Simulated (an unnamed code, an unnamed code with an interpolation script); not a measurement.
**From a coarse GW mesh to bands everywhere: Na2H4Pt (I4/mmm)**

G0W0 gives levels on a mesh alone; what do the bands of Na2H4Pt (I4/mmm) look like between the points?

Main program and level: unnamed code; LDA, Wannier functions and G0W0, plane waves, PAW.

This is a report of a sequence of runs, with most program output left out.

**1. Starting point**

Symmetry: I4/mmm, No. 139, tetragonal system. The conventional cell has a = 5.270 Å, b = 5.270 Å, c = 6.800 Å, α = 90.00°, β = 90.00°, γ = 90.00°. Nearest to Na lie 8 H at 2.54 Å. Nearest to H lie 1 Pt at 1.59 Å and 2 H at 2.26 Å and 4 Na at 2.54 Å. Nearest to Pt lie 4 H at 1.59 Å. Farther neighbours are not listed.

The cell and positions come from the Crystallography Open Database and are kept as given unless a step says otherwise. Spin-orbit coupling is left out unless a step names it.

**2. LDA bands**

The cheap functional maps the bands first; the places of the edges decide which points the dearer methods must see.

This step: DFT, LDA, plane waves, PAW; PAW set soft_1.

input.yaml

```yaml
crystal:
  lattice:
    - [-2.635, 2.635, 3.4]
    - [2.635, -2.635, 3.4]
    - [2.635, 2.635, -3.4]
  atoms:
    - { symbol: Na, position: [0.75, 0.25, 0.5] }
    - { symbol: Na, position: [0.25, 0.75, 0.5] }
    - { symbol: H, position: [0.214, 0.214, 0.428] }
    - { symbol: H, position: [0.214, 0.786, 0.0] }
    - { symbol: H, position: [0.786, 0.786, 0.572] }
    - { symbol: H, position: [0.786, 0.214, 0.0] }
    - { symbol: Pt, position: [0.0, 0.0, 0.0] }
kpoints:
  mp_grid: { grid: [4, 4, 4] }
  band_path:
    path:
      - [[0.0, 0.0, 0.0], [0.0, 0.0, 0.5], [0.25, 0.25, 0.25], [0.0, 0.5, 0.0], [0.0, 0.0, 0.0], [0.5, 0.5, -0.5], [0.40015625, 0.59984375, -0.40015625]]
      - [[-0.40015625, 0.40015625, 0.40015625], [0.0, 0.0, 0.0]]
      - [[0.0, 0.0, 0.5], [-0.3003125, 0.3003125, 0.5]]
      - [[0.5, 0.5, -0.3003125], [0.5, 0.5, -0.5]]
    npoints: 10
hamiltonian:
  xc: lda
  pseudopotentials: { kind: paw, paw: { folder: soft_1 }, xc_functional: pbe }
scf:
  occupations: { method: fermi_dirac, width: 0.02 }
  n_extra_bands: 50
output:
  eigenvalues: true
  fatbands: true
  write_density: true
  write_potential: true
  elf: true
  volumetric_format: npy
```

The run is started by

```bash
dft run input.yaml --threads 8 --pin off --max-ram 18432MiB --backend cpu --events-out ev --progress --plain --runs-dir out
```

Run time: 2.9 s. Hardware: 8 threads of AMD EPYC 7B13 (Zen 3), shared host; peak memory 0.72 GiB.

Numbers from this step:

- filled bands: 20
- gap: 1.972 eV
- valence top at: k = (0.500, 0.500, -0.340)
- conduction bottom at: M
- least direct gap: 2.001 eV

The gap is indirect, with the least direct gap 0.03 eV higher.

Valence density in the ab plane of the conventional cell at fractional z = 0.000, with atoms of H and Pt within 0.2 Å of it. It is the smooth field of the valence electrons, not physical close to the nuclei.

Ten steps, logarithmic in the rise over the least value, from '_' (0 e/Å³) to '@' (11 e/Å³), each cell a mean:
```
@@%%**--::..______....--==##@@
%%##++==--..______..::--==**##
++==++++==::______..--++++====
----==++--..______..::==++----
..::::--::..________..::--::..
__........____________........
______________________________
______________________________
______________________________
......::..__________....::....
::::--==--..______..::--==--::
----++++==::______..--++++==--
**++++++--..______..::==++++**
@@%%++--::..______..::--==##%%
@@@@**--::..________..--++%%@@
```
Columns run along a (5.3 Å), rows up along b (5.3 Å), edges of the conventional cell, whose origin can differ from the input's. Atoms in or near the plane, at fractional coordinates: H at (0.21, 0.21), H at (0.79, 0.21), H at (0.79, 0.79), H at (0.21, 0.79), Pt at (0.00, 0.00).

ELF in the ab plane of the conventional cell at fractional z = 0.000, with atoms of H and Pt within 0.2 Å of it. It is the smooth field of the valence electrons, not physical close to the nuclei.

Ten even steps from '0' (0.01) to '9' (1.00), each cell a mean:
```
554344100344345
534787201577534
347999401799953
359999401799974
369998301699974
246774100267753
011110000011110
000000000000000
123432000134421
358997200489974
369999301799984
359999401799973
436998301699744
543565201465435
654333100233355
```
Columns run along a (5.3 Å), rows up along b (5.3 Å), edges of the conventional cell, whose origin can differ from the input's. Atoms in or near the plane, at fractional coordinates: H at (0.21, 0.21), H at (0.79, 0.21), H at (0.79, 0.79), H at (0.21, 0.79), Pt at (0.00, 0.00).

**3. Wannier functions (H:1s Na:3s Pt:6s Pt:5d) on 8×8×8**

Localised functions give a small Hamiltonian that interpolates between mesh points at no cost.

This step: maximally localised Wannier functions, LDA, plane waves, PAW; PAW set soft_1.

input.yaml, the sections that differ from step 2:

```yaml
kpoints:
  mp_grid: { grid: [4, 4, 4] }
scf:
  occupations: { method: fixed }
  n_extra_bands: 50
output:
  wannier:
    kmesh: [8, 8, 8]
    projections:
      - { species: H, l: s, shell: 1 }
      - { species: Na, l: s, shell: 3 }
      - { species: Pt, l: s, shell: 6 }
      - { species: Pt, l: d, shell: 5 }
    minimise: true
    write_hr: true
    seedname: w
    conv_tol: 1.0e-06
    max_iter: 20000
    stability_check: false
    disentanglement:
      window: [-3.74, 20.38]
      frozen_window: [-3.74, 6.29]
      conv_tol: 1.0e-08
# crystal, hamiltonian: as in step 2
```

It took 58 s on 8 threads; peak memory 1.7 GiB; 5 min of CPU time.

This step gave:

```
gauge-invariant spread     : 16.97 Å²
diagonal spread            : 0.003442 Å²
off-diagonal spread        : 1.382 Å²
total spread               : 18.35 Å²
least projectability       : 2.16e-7
localisation steps         : 4519
disentanglement steps      : 2882
r.m.s. interpolation error : 0.003501 eV
r.m.s. error near the gap  : 0.003906 eV
```

Near the gap the model misses directly solved bands by 3.9 meV r.m.s. and by 45 meV at most in the window tested. This tests the starting bands, not the corrections carried with them.

Wannier functions, by row:

```
function   x (Å)   y (Å)   z (Å)  spread (Å²)  nearest atom  distance (Å)
       1   1.091   1.213       0        1.233            H3         0.093
       2   1.612  -1.515     3.4        1.282            H4         0.105
       3   1.612   1.515     3.4        1.282            H5         0.105
       4  -1.543   1.422     3.4        1.233            H6         0.093
       5  -2.351   2.634   1.998        2.901           Pt7          1.43
       6   2.683       0       0         1.97           Na1         1.701
       7   0.284  -0.001   1.402        2.901           Pt7          1.43
       8   0.089       0  -0.001        1.118           Pt7         0.089
       9  -0.117       0   0.001        1.209           Pt7         0.117
      10       0       0       0         1.12           Pt7         0.001
      11  -0.031       0       0        1.047           Pt7         0.031
      12   0.021       0       0        1.059           Pt7         0.021
```

Frozen up to 3.97 eV; above it the model need not follow the bands. Electronic bands along the path, in eV, zero at the valence-band top:

```
     point  band 17  band 18  band 19  band 20  band 21  band 22  band 23  band 24
         Γ    -0.76    -0.67    -0.37    -0.37     6.41     7.43     8.42    10.51
   halfway    -0.83    -0.65    -0.56    -0.13     5.21     5.99     8.73    10.88
         X    -0.90    -0.84    -0.52    -0.33     4.19     4.39     9.25    11.28
   halfway    -1.06    -0.64    -0.52    -0.30     3.11     6.41     9.22    10.69
         P    -1.06    -0.54    -0.54    -0.28     2.77     7.75     9.17     9.85
   halfway    -0.97    -0.61    -0.53    -0.24     3.48     7.14     8.95     9.28
         N    -0.79    -0.64    -0.36    -0.22     4.43     6.74     8.21     8.95
   halfway    -0.77    -0.75    -0.31    -0.23     5.13     7.08     8.56     9.70
         Γ    -0.76    -0.67    -0.37    -0.37     6.41     7.43     8.42    10.51
   halfway    -0.95    -0.47    -0.43    -0.43     3.37     7.58     7.87     8.86
         M    -1.08    -0.53    -0.53    -0.03     1.97     5.26     8.25     8.29
   halfway    -1.03    -0.55    -0.53    -0.02     2.05     5.46     8.15     8.34
         S    -0.90    -0.60    -0.55     0.00     2.28     6.02     7.83     8.43
jump to S0    -0.90    -0.60    -0.55     0.00     2.28     6.02     7.83     8.43
   halfway    -0.77    -0.68    -0.27    -0.10     4.49     6.73     8.50     9.52
         Γ    -0.76    -0.67    -0.37    -0.37     6.41     7.43     8.42    10.51
 jump to X    -0.90    -0.84    -0.52    -0.33     4.19     4.39     9.25    11.28
   halfway    -1.05    -0.84    -0.52    -0.14     3.48     5.29     8.61    10.35
         R    -1.04    -0.69    -0.53     0.00     2.58     6.42     7.34     8.99
 jump to G    -1.04    -0.69    -0.53     0.00     2.58     6.42     7.33     8.99
   halfway    -1.06    -0.58    -0.53    -0.01     2.13     5.65     7.96     8.48
         M    -1.08    -0.53    -0.53    -0.03     1.97     5.26     8.25     8.29
```

The same for Kohn-Sham, solved directly:

```
point  band 17  band 18  band 19  band 20  band 21  band 22  band 23  band 24
    Γ    -0.76    -0.67    -0.37    -0.37     6.15     6.38     7.23     7.97
    X    -0.90    -0.84    -0.52    -0.33     4.01     4.14     7.11     8.31
    P    -1.06    -0.54    -0.54    -0.28     2.77     6.72     8.04     8.04
    N    -0.79    -0.64    -0.36    -0.22     4.37     5.79     6.64     7.34
    Γ    -0.76    -0.67    -0.37    -0.37     6.15     6.38     7.23     7.97
    M    -1.08    -0.53    -0.53    -0.03     1.97     4.55     6.18     8.24
    S    -0.90    -0.60    -0.55     0.00     2.29     5.04     6.56     7.25
   S0    -0.90    -0.60    -0.55     0.00     2.29     5.04     6.56     7.25
    Γ    -0.76    -0.67    -0.37    -0.37     6.15     6.38     7.23     7.97
    X    -0.90    -0.84    -0.52    -0.33     4.01     4.14     7.11     8.31
    R    -1.04    -0.69    -0.53     0.00     2.57     5.49     6.59     6.80
    G    -1.04    -0.69    -0.53     0.00     2.57     5.49     6.59     6.80
    M    -1.08    -0.53    -0.53    -0.03     1.97     4.55     6.18     8.24
```

**4. G0W0 at every point of the mesh: 4×4×4 mesh, 393 empty bands, screening to 150 eV, PAW set soft_1 files**

G0W0 replaces the xc potential by the self-energy, built once from these orbitals. Only a window of levels is corrected, while the sums run over the empty bands that the input names.

This step: G0W0 on LDA, plane waves, PAW; PAW set soft_1.

input.yaml, the sections that differ from step 3:

```yaml
scf:
  occupations: { method: fixed }
gw:
  n_empty_bands: 393
  ecut_chi: 150.0
  qp_bands: [v8, c1]
  screening: { model: contour_deformation }
# crystal, kpoints, hamiltonian: as in step 3
# output: removed
```

Wall time 2 min (8 threads); peak memory 2.4 GiB.

Numbers from this step:

| Quantity | Value |
| --- | --- |
| bands summed | 413 |
| RPA ε∞ on this mesh (eigenvalues) | 3.271, 3.400, 3.400 |
| plane waves in the screening matrix | 379 |
| q-points in the mesh | 64 |
| G0W0 gap on the mesh | 3.697 eV |
| k of the valence top | -0.5, -0.5, -0.5 |
| k of the conduction bottom | -0.5, -0.5, -0.5 |
| starting gap on the mesh | 1.999 eV |
| Z at the valence top | 0.7373 |
| Z at the conduction bottom | 0.8107 |
| least direct G0W0 gap on the computed points | 3.697 eV |

The gap on the mesh goes from 2.00 eV to 3.70 eV, a correction of +1.70 eV. Between the two edge states, bare exchange in place of the xc potential would open the gap by 7.29 eV, and correlation takes back 5.59 eV. The start differs from the 1.97 eV found before because this mesh misses an edge.

**5. Interpolating the corrections**

A script adds the corrections, carried to the Wannier functions and back, to the LDA levels, along the path and on a 13×13×13 mesh.

| Item | Value |
| --- | --- |
| G0W0 gap over the zone | 3.67 eV |
| valence top at | S |
| conduction bottom at | M |
| starting gap over the zone | 1.976 eV |
| least direct G0W0 gap | 3.697 eV |
| G0W0 gap on the mesh | 3.697 eV |
| valence width, start | 5.902 eV |
| valence width, G0W0 | 6.021 eV |
| gap by a rigid shift | 3.674 eV |

Levels solved directly plus the interpolated quasiparticle correction. Limits: finite bands, cutoff and mesh; no spin polarisation; d states lean on the start; no spin-orbit coupling. Quasiparticle bands along the path, in eV, zero at the valence-band top of each set:

```
     point  band 17  band 18  band 19  band 20  band 21
         Γ    -0.79    -0.75    -0.75    -0.66     7.93
   halfway    -0.91    -0.86    -0.67    -0.22     6.73
         X    -1.09    -0.93    -0.53    -0.32     5.75
   halfway    -1.12    -0.76    -0.58    -0.30     4.84
         P    -1.09    -0.60    -0.60    -0.29     4.49
   halfway    -1.07    -0.69    -0.59    -0.25     5.19
         N    -0.81    -0.73    -0.66    -0.22     6.11
   halfway    -0.81    -0.79    -0.65    -0.30     6.58
         Γ    -0.79    -0.75    -0.75    -0.66     7.93
   halfway    -1.18    -0.58    -0.58    -0.44     5.07
         M    -1.45    -0.53    -0.53    -0.03     3.67
   halfway    -1.32    -0.55    -0.52    -0.02     3.75
         S    -1.22    -0.59    -0.52     0.00     3.98
jump to S0    -1.22    -0.59    -0.52     0.00     3.98
   halfway    -0.78    -0.69    -0.65    -0.18     6.08
         Γ    -0.79    -0.75    -0.75    -0.66     7.93
 jump to X    -1.09    -0.93    -0.53    -0.32     5.75
   halfway    -1.14    -0.88    -0.55    -0.16     5.26
         R    -1.16    -0.68    -0.52    -0.02     4.28
 jump to G    -1.16    -0.68    -0.52    -0.02     4.28
   halfway    -1.24    -0.57    -0.52    -0.01     3.83
         M    -1.45    -0.53    -0.53    -0.03     3.67
```

The same for LDA:

```
point  band 17  band 18  band 19  band 20  band 21
    Γ    -0.76    -0.67    -0.37    -0.37     6.15
    X    -0.90    -0.84    -0.52    -0.33     4.01
    P    -1.06    -0.54    -0.54    -0.28     2.77
    N    -0.79    -0.64    -0.36    -0.22     4.37
    Γ    -0.76    -0.67    -0.37    -0.37     6.15
    M    -1.08    -0.53    -0.53    -0.03     1.97
    S    -0.90    -0.60    -0.55     0.00     2.29
   S0    -0.90    -0.60    -0.55     0.00     2.29
    Γ    -0.76    -0.67    -0.37    -0.37     6.15
    X    -0.90    -0.84    -0.52    -0.33     4.01
    R    -1.04    -0.69    -0.53     0.00     2.57
    G    -1.04    -0.69    -0.53     0.00     2.57
    M    -1.08    -0.53    -0.53    -0.03     1.97
```

Minima of the lowest conduction band, from levels solved directly at the displaced points, plus the interpolated correction; masses are left empty at degenerate points, on flat bands and where the interpolated correction rules the curvature; G0W0 masses are rough. Conduction valleys, by row:

```
point  k (reciprocal lattice)  valleys in the zone  G0W0 level above the valence top (eV)  LDA level above the valence top (eV)  G0W0 principal masses (m_e)  LDA principal masses (m_e)
    M    -0.500 -0.500 -0.500                    1                                   3.67                                 1.976            0.448 0.687 0.695           0.407 0.654 0.654
    P       0.250 0.250 0.250                    2                                  4.492                                 2.771            0.436 0.439 0.575           0.406 0.406 0.572
```

Second differences of levels solved directly at the displaced points, plus the interpolated correction, at the quasiparticle band edges; no spin-orbit coupling; left empty where the band is flat or the interpolated correction rules the curvature. Effective masses, by row:

```
 carrier  point  Cartesian direction  band  LDA mass (m_e)  G0W0 mass (m_e)
    hole      S                  100    20            6.11            5.325
    hole      S                  001    20            0.89             0.97
    hole      S                  111    20           2.544              2.3
electron      M                  100    21           0.653            0.695
electron      M                  010    21           0.653            0.687
electron      M                  001    21           0.406            0.448
electron      M                  110    21           0.653            0.691
electron      M                  111    21           0.543            0.585
```

The density of states has structure finer than the step of the table below, so its rows give means over 0.5 eV, whole bins alone (the curve runs from -7 to 5.6 eV). Peaks (eV: height): G0W0 -5.30: 3.87, -4.70: 6.34, -1.20: 7.31, -0.70: 12.0, -0.20: 5.80; LDA -5.20: 3.84, -4.60: 6.21, -0.60: 10.5.

Wannier model on a dense mesh, Gaussian width 0.15 eV. Limits: finite bands, cutoff and mesh; no spin polarisation; d states lean on the start; no spin-orbit coupling. Table of density of states by energy, zero at the valence-band top of each set; means over each step; values in states/eV/cell:

```
energy (eV)     G0W0      LDA
       -6.5   8.1e-4   3.0e-5
       -6.0    0.369    0.157
       -5.5     2.46     1.68
       -5.0     2.41     3.01
       -4.5     2.75     3.15
       -4.0  0.00475  0.00811
       -3.5        0        0
       -3.0        0        0
       -2.5    0.406  0.00677
       -2.0     2.60     1.71
       -1.5     3.82     3.30
       -1.0     7.44     7.38
       -0.5     7.45     8.71
        0.0     2.28     2.88
        0.5  0.00387  0.00522
        1.0        0        0
        1.5        0   1.6e-4
        2.0        0   0.0586
        2.5        0    0.230
        3.0        0    0.633
        3.5   0.0169     1.10
        4.0    0.164    0.870
        4.5    0.400    0.582
        5.0    0.964    0.382
```

Corrections by starting level (eV, on the run's own energy scale, so only their differences matter):

```
start  correction
-5.88       −1.11
-5.17       −1.15
-4.67       −1.05
-4.53       −1.02
-1.67       −1.25
-1.25       −1.27
-1.14       −1.04
-0.92       −1.23
-0.75       −1.02
-0.62       −1.00
-0.52       −1.05
-0.44       −0.97
-0.29       −1.33
-0.03       −1.03
 0.00       −1.02
 2.00       +0.70
 3.40       +0.71
 6.18       +0.83
```

**6. LDA+SOC bands, for comparison**

Spin-orbit coupling can split or shift the edges; a non-collinear run measures by how much.

This step: DFT, LDA with spin-orbit coupling, plane waves, PAW; PAW set soft_1.

input.yaml

```yaml
crystal:
  lattice:
    - [-2.635, 2.635, 3.4]
    - [2.635, -2.635, 3.4]
    - [2.635, 2.635, -3.4]
  atoms:
    - { symbol: Na, position: [0.75, 0.25, 0.5] }
    - { symbol: Na, position: [0.25, 0.75, 0.5] }
    - { symbol: H, position: [0.214, 0.214, 0.428] }
    - { symbol: H, position: [0.214, 0.786, 0.0] }
    - { symbol: H, position: [0.786, 0.786, 0.572] }
    - { symbol: H, position: [0.786, 0.214, 0.0] }
    - { symbol: Pt, position: [0.0, 0.0, 0.0] }
kpoints:
  mp_grid: { grid: [4, 4, 4] }
  band_path:
    path:
      - [[0.0, 0.0, 0.0], [0.0, 0.0, 0.5], [0.25, 0.25, 0.25], [0.0, 0.5, 0.0], [0.0, 0.0, 0.0], [0.5, 0.5, -0.5], [0.40015625, 0.59984375, -0.40015625]]
      - [[-0.40015625, 0.40015625, 0.40015625], [0.0, 0.0, 0.0]]
      - [[0.0, 0.0, 0.5], [-0.3003125, 0.3003125, 0.5]]
      - [[0.5, 0.5, -0.3003125], [0.5, 0.5, -0.5]]
    npoints: 10
hamiltonian:
  xc: lda
  pseudopotentials: { kind: paw_fr, paw: { folder: soft_1 }, xc_functional: pbe }
scf:
  occupations: { method: fermi_dirac, width: 0.02 }
  n_extra_bands: 12
magnetization:
  noncollinear: true
  spin_orbit: true
output:
  eigenvalues: true
```

The job ended after 6.9 s (8 threads; peak memory 1 GiB; 49 s of CPU time).

Numbers from this step:

| Property | Result |
| --- | --- |
| filled bands | 40 |
| gap | 1.705 eV |
| valence top at | k = (0.500, 0.500, -0.360) |
| conduction bottom at | M |
| least direct gap | 1.718 eV |

The gap stands −0.27 eV against LDA.

**7. Summary of results**

* LDA gap: 1.98 eV
* G0W0 gap over the zone: 3.67 eV, indirect
* least direct G0W0 gap, in the model: 3.70 eV
* with the spin-orbit change: 3.40 eV
* GW settings: 4×4×4 mesh, 393 empty bands, screening to 150 eV, PAW set soft_1 files
* known limits: not at the basis limit; no spin polarisation; d states lean on the start; no spin-orbit coupling

The Wannier model follows the LDA bands to 4 meV r.m.s. near the gap. The G0W0 gap over the zone is 3.67 eV, indirect, from S to M; on the mesh alone it is 3.70 eV, and a rigid shift of the LDA bands would give 3.67 eV. The valence width in the model goes from 5.90 eV to 6.02 eV. At the band edge the lightest electron mass is 0.41 m_e at the start and 0.45 m_e in G0W0; the G0W0 masses rest on corrections from the 4×4×4 mesh alone and are rough. LDA+SOC gives a gap of 1.71 eV on the same path, a spin-orbit change of −0.27 eV that would bring the G0W0 gap to 3.40 eV. Bands and cutoff are finite, so the gap is not at the basis limit. The miss can reach some tenths of an eV and take either sign; the mesh is an error of its own. Above the frozen window of the model the interpolated levels need not meet the computed ones, even at points of the mesh. The runs have no spin polarisation. For a closed low-spin shell that is the natural state; where a d or f shell is open it is a constraint, and the gap is then not the crystal's own. With d states at the gap, one-shot GW leans hard on its start.

[Paths, hosts, dates, memory and timing lines, banners, echoed tables and standing remarks are left out of the program output.]

[Logs are printed without paths, hosts, clocks, repeated set-up lines and the standing remarks that a program may print on its own settings, such as how far it seeks lower states.]

[Runs of the session that timed out or met a known fault of the program may be left out.]

[Hosts, paths, dates, database ids (printed as entryN), source tags and the programs' standing remarks are cut or masked in the printed files.]
